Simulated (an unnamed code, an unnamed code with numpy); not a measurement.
## FeS2 (Marcasite): Seebeck coefficient, 300 K against p-type doping, fitted and tested on a withheld row

The database entry behind the starting cell differs from later determinations by our own check (an axis about 0.6 % short against later determinations), so it need not match the best structure at ambient conditions.

System: FeS2 (Marcasite), 2 Fe and 4 S in the cell, space group Pnnm. Cell as run: a = 4.335, b = 5.294, c = 3.320 Å, angles 90.0, 90.0, 90.0°, 6 atoms. From the study “Band extrema and thermoelectric coefficients of FeS2 (Marcasite)”.

Method: DFT LDA, scalar-relativistic, plane waves, PAW (unnamed code). Settings shared by all rows: cutoff 420 eV. This run has no spin polarisation, although Fe can carry a moment. At 300 K and 1e18 cm⁻³ the electrons give a Lorenz number of 2.51e-8 V²/K², against 1.86e-8 for one parabolic band: non-parabolic or further bands raise it, and so does an edge that the interpolation resolves poorly, so the value is rough. Semilocal functionals usually give gaps that are too small, and light masses that are too light along with them. The run has no spin, although the cell holds d or f elements that can carry moments.

Boltzmann transport in rigid bands with a constant relaxation time, without phonon drag. Mean of the diagonal.

Results; the value marked ? is withheld:

```
p-type doping (cm⁻³)  Seebeck coefficient, 300 K (μV/K)
            1.000e17                              942.3
            1.000e18                              743.9
            3.000e18                              649.3
            1.000e19                              545.9
            3.000e19                              452.1
            1.000e20                                  ?
            3.000e20                              262.7
            1.000e21                              171.7
```

Fit the rows given and predict the Seebeck coefficient, 300 K at p-type doping = 1.000e20 cm⁻³.

**Law.** For a non-degenerate semiconductor the Seebeck coefficient moves by (k/e) ln 10 = 198 μV/K for each decade of carriers, a straight line in log10 n. Only rows with |S| over 200 μV/K (a picked bound, near the onset of degeneracy) and past any maximum of |S| are used. In symbols, S = c0 + c1 log10 n, with Seebeck coefficient, 300 K in μV/K.

**Fit.** Least squares on 6 rows: the means are 18.7385 for log10 n and 599.367 for the value; the sums about the means are Sxx = 7.27229 and Sxy = -1424.02. So c1 = Sxy/Sxx = -195.814 and c0 = 599.367 − c1 × 18.7385 = 4268.63.

```
p-type doping (cm⁻³)  log10 n  computed     fit  computed − fit
            1.000e17       17     942.3  939.79            2.51
            1.000e18       18     743.9  743.98           -0.08
            3.000e18   18.477     649.3  650.57           -1.27
            1.000e19       19     545.9  548.16           -2.26
            3.000e19   19.477     452.1  454.76           -2.66
            3.000e20   20.477     262.7  258.95            3.75
```

The slope is -196 μV/K a decade, 99 % of the non-degenerate 198.

**Prediction.** At p-type doping = 1.000e20 cm⁻³, log10 n = 20, so the law predicts 352.35 μV/K. The computed value is 351.2 μV/K, 1.15 below the prediction (0.3 % of it). The row lies between fitted rows, so this is an interpolation. The miss is smaller than the rms residual of the fit, 2.39.

Measured cost of this study's runs, whether or not they are used above (unnamed code, LDA, FeS2, 6 atoms, cutoff 420 eV), all on 1 × NVIDIA GB200 with 16 threads of Arm Neoverse V2, shared host:

| run | k-mesh | dense mesh | runs | wall time |
| --- | --- | --- | --- | --- |
| SCF | 4×4×6 | – | 1 | 1.8 s |
| cell relaxation | 4×4×6 | – | 1 | 4.3 s |
| cell relaxation | 6×6×8 | – | 2 | 3.5 to 3.8 s each |
| SCF, dense-mesh levels and bands, from a saved state | 6×6×8 | 8×8×12 | 1 | 3.4 s |
| SCF and states at listed k-points, from a saved state | 6×6×8 | – | 3 | 1.8 to 2.5 s each |

[Launcher and loader lines and one remark on files are left out of these logs.]

[Logs are printed without paths, hosts, clocks, repeated set-up lines and the standing remarks that a program may print on its own settings, such as how far it seeks lower states.]

[Hosts, paths, dates, database ids (printed as entryN), source tags and the programs' standing remarks are cut or masked in the printed files.]
